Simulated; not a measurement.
# Heat capacity, zero-point energy and entropy of corundum (Al₂O₃) from moments of its phonon spectrum

Corundum serves as a heat-capacity standard in calorimetry, as a furnace ceramic and, in single crystals, as sapphire. Its thermal functions follow from a phonon spectrum of thirty branches, but a hand estimate needs something shorter. The question is how much is lost when the spectrum is replaced by one or two of its moments, for the heat capacity at 400 K, the zero-point energy and the entropy at 1000 K. The first attempt below contains an error, which is found and corrected further on.

## The spectrum and its moments

The moments come from a phonon calculation by density-functional theory, with a starting structure from the Crystallography Open Database.

| quantity | symbol | value | unit | origin |
| --- | --- | --- | --- | --- |
| Debye temperature that reproduces the mean square frequency of the computed spectrum | $\Theta_2$ | 958.0 | K | computed [1] |
| geometric mean frequency of the spectrum | $\tilde\nu_{\log}$ | 455.4 | cm⁻¹ | computed [1] |
| temperature for the heat capacity | $T$ | 400 | K | chosen condition |
| temperature for the entropy | $T'$ | 1000 | K | chosen condition |
| arithmetic mean frequency of the spectrum | $\langle\tilde\nu\rangle$ | 487.6 | cm⁻¹ | computed [1] |
| highest frequency of the spectrum | $\tilde\nu_{\max}$ | 877.1 | cm⁻¹ | computed [1] |

[1] Computed: unnamed code, DFT PBE+D3(BJ), scalar-relativistic, plane waves, PAW; PAW set soft_1.

Constants: $R$ = 8.3145 J/(mol K); $k_B$ = 8.6173×10⁻⁵ eV/K; $hc/k_B$ = 1.4388 K per cm⁻¹.

The runs behind the computed values (settings):

| task | program | k mesh | q mesh or supercell | cutoff | occupations | volume an atom (Å³) | gap on the mesh (eV) |
| --- | --- | --- | --- | --- | --- | --- | --- |
| phonons by linear response | unnamed code | 6×6×6 | 2×2×2 | 420 eV | fixed | 8.5940 | 6.08 |

In the harmonic approximation, at fixed volume, a mode of frequency $\omega$ contributes

$$C=k_B\,\frac{x^2e^x}{(e^x-1)^2},\qquad x=\frac{\hbar\omega}{k_BT}.$$

A mole of atoms has $3N_A$ modes. Debye's approximation gives them the distribution $g\propto\omega^2$ up to a cut-off $\omega_D$, for which

$$\langle\omega^2\rangle=\tfrac35\,\omega_D^2,\qquad \langle\omega\rangle=\tfrac34\,\omega_D .$$

The temperature $\Theta_2=\hbar\omega_D/k_B$ is chosen so that the first relation returns the mean square frequency of the computed spectrum.

## Debye heat capacity at 400 K

Averaging the mode heat capacity over the Debye distribution gives

$$C_D=\frac{9R}{x_D^3}\,I,\qquad I=\int_0^{x_D}\frac{t^4e^t}{(e^t-1)^2}\,dt,$$

$$x_D=\frac{\Theta_2}{T}=\frac{958.0\ \text{K}}{400\ \text{K}}=2.395 .$$

The integral is done by Simpson's rule with eight intervals of width 0.2994.

Integrand t⁴eᵗ/(eᵗ − 1)² at 9 even points from 0 to the upper limit (arithmetic):

| t | integrand | Simpson weight |
| --- | --- | --- |
| 0 | 0 | 1 |
| 0.2994 | 0.08896 | 4 |
| 0.5988 | 0.3480 | 2 |
| 0.8981 | 0.7545 | 4 |
| 1.198 | 1.274 | 2 |
| 1.497 | 1.865 | 4 |
| 1.796 | 2.483 | 2 |
| 2.096 | 3.084 | 4 |
| 2.395 | 3.632 | 1 |

Each integrand is multiplied by its weight, the products are added, and the sum is multiplied by a third of the interval width. This gives $I=3.494$, and

$$C_D=\frac{9\times8.3145\times3.494}{2.395^3}=19.03\ \text{J/(mol K)}.$$

## Einstein heat capacity at 400 K

Einstein's model is simpler still: all modes share one frequency, and no integral is needed. To represent the same spectrum, it is given the same characteristic temperature, so $x_E=x_D=2.395$. Then

$$C_E=3R\,\frac{x_E^2e^{x_E}}{(e^{x_E}-1)^2}
=\frac{3\times8.3145\times2.395^2\,e^{2.395}}{(e^{2.395}-1)^2}=15.79\ \text{J/(mol K)}.$$

## A check at high temperature

This lies about 3.2 J/(mol K) below the Debye value, a large gap for two models meant to share a mean square frequency. The expansion for small $x$ tests whether they do. For any spectrum,

$$\frac{C}{3R}=1-\frac{\langle x^2\rangle}{12}+\frac{\langle x^4\rangle}{240}-\dots$$

The first correction is $x_D^2/20$ for Debye's distribution and $x_E^2/12$ for Einstein's. Equal second moments require these to be equal, but with $x_E=x_D$ the Einstein correction is too large by a factor 5/3.

The fault is the choice of $x_E$. The Debye temperature marks the top of the Debye spectrum, whereas the single Einstein frequency must sit at the root mean square, which is lower by $\sqrt{3/5}$:

$$x_E=\sqrt{0.6}\times2.395=1.855 .$$

With $e^{1.855}=6.392$ and $(6.392-1)^2=29.07$, the corrected heat capacity is

$$C_E=\frac{3\times8.3145\times1.855^2\times6.392}{29.07}=18.87\ \text{J/(mol K)}.$$

## Zero-point energy

Each mode holds $\tfrac12\hbar\omega$ at absolute zero, and each atom accounts for three modes. With the Debye mean frequency,

$$Z=\tfrac32\hbar\langle\omega\rangle=\tfrac98k_B\Theta_2
=\tfrac98\times8.6173\times10^{-5}\times958.0\times10^3=92.87\ \text{meV per atom},$$

where $10^3$ converts eV to meV.

## Entropy at 1000 K

The entropy of a mode is $k_B[x/(e^x-1)-\ln(1-e^{-x})]$. Expanded for small $x$ and averaged, it becomes

$$S=3R\left[1+\ln\frac{k_BT'}{\hbar\omega_{\log}}+\frac{\langle x^2\rangle}{24}-\frac{\langle x^4\rangle}{960}+\dots\right].$$

No shape is assumed here, but two moments are needed: the geometric mean frequency and the mean square. The latter gives $\langle x^2\rangle=0.6\times0.9580^2=0.5507$, so the third term is 0.02294. The fourth, sized with the Debye shape, is worth only about 0.01 J/(mol K) and is dropped:

$$S=3\times8.3145\left[1+\ln\frac{1000}{1.4388\times455.4}+0.02294\right]=36.06\ \text{J/(mol K)}.$$

## Two measures of the shape

For a Debye distribution $\langle\ln\omega\rangle=\ln\omega_D-\tfrac13$. The Debye temperature that matches the geometric mean is therefore

$$\Theta_0=e^{1/3}\times1.4388\times455.4=914.4\ \text{K}.$$

In a true Debye solid this would equal $\Theta_2$; here it is 43.6 K lower. The cut-off belonging to $\Theta_2$ is

$$\tilde\nu_D=\frac{958.0}{1.4388}=665.8\ \text{cm}^{-1},$$

well short of the highest computed frequency, 877.1 cm⁻¹.

## Against the full spectrum

The reference is the sum over all modes of the same computed spectrum. The comparison therefore tests the replacement of the spectrum by its moments, and says nothing about the density functional.

| quantity | estimate | reference | unit | estimate less reference |
| --- | --- | --- | --- | --- |
| Debye heat capacity at 400 K, against the sum over the full harmonic spectrum | 19.03 | 19.19 (a) | J/(mol K) | −0.16 (−0.8 %) |
| Einstein heat capacity at 400 K, against the sum over the full harmonic spectrum | 18.87 | 19.19 (a) | J/(mol K) | −0.32 (−1.7 %) |
| zero-point energy an atom, against the sum over the full harmonic spectrum | 92.87 | 90.69 (a) | meV | +2.2 (+2.4 %) |
| entropy at 1000 K, against the sum over the full harmonic spectrum | 36.06 | 36.05 (a) | J/(mol K) | +0.010 (+0.0 %) |

(a) Full calculation, as in [1].

The zero-point miss of +2.4 % can be traced completely. This energy depends only on the mean frequency, which the Debye shape puts near 500 cm⁻¹, while the computed mean is 487.6 cm⁻¹. With the mean square held fixed, a lower mean implies a larger variance: the spectrum of corundum is broader than Debye's.

The same breadth can be argued to cause the heat-capacity misses. Once $\langle x^2\rangle$ is matched, the leading difference is the positive term in $\langle x^4\rangle$, which grows as the spectrum spreads. Einstein's single line has the least spread and falls lowest; Debye's distribution comes closer but still lies 0.8 % low. Much of this agreement is built in, since the terms beyond the matched one contribute only between 1 and 1.5 J/(mol K) at 400 K.

The entropy is too high by 0.010 J/(mol K), about the size of the fourth term that was dropped. This shows that the series converges quickly at 1000 K, not that a one-parameter model works. A Debye model using $\Theta_2$ alone would replace $\Theta_0$ by a value some 5 % higher and lower the entropy by about 1.2 J/(mol K), or 3 %.

## What this says about corundum

One Debye temperature thus gives the heat capacity at 400 K within 1 %, and the zero-point energy and the entropy at 1000 K within about 3 %. It does so although 27 of the 30 branches are optical and the real spectrum is no parabola. A likely reason is that aluminium and oxygen differ in mass by less than a factor of two and are joined in a stiff three-dimensional network, so the vibrations do not separate into a very soft and a very hard group. The breadth that remains sets the size of the misses. With the geometric mean frequency as a second moment, the miss in the entropy at 1000 K all but disappears.

For real corundum the frequencies themselves are a comparable source of doubt. PBE often makes those of oxides a few per cent too low, and the zero-point energy follows in proportion. A measured $C_P$ also contains thermal expansion and anharmonicity, which matter more at 1000 K than at 400 K.

Measured cost of this study's runs, whether or not they are used above (PBE+D3(BJ), Al2O3, 10 atoms, k-mesh 6×6×6, cutoff 420 eV), all on 4 threads of Intel Xeon at 2.50GHz (Skylake/Cascade Lake), shared host:

| run | q-mesh | runs | wall time |
| --- | --- | --- | --- |
| cell relaxation | – | 2 | 7.5 to 22 s each |
| DFPT phonons | 2×2×2 | 1 | 5.7 min |
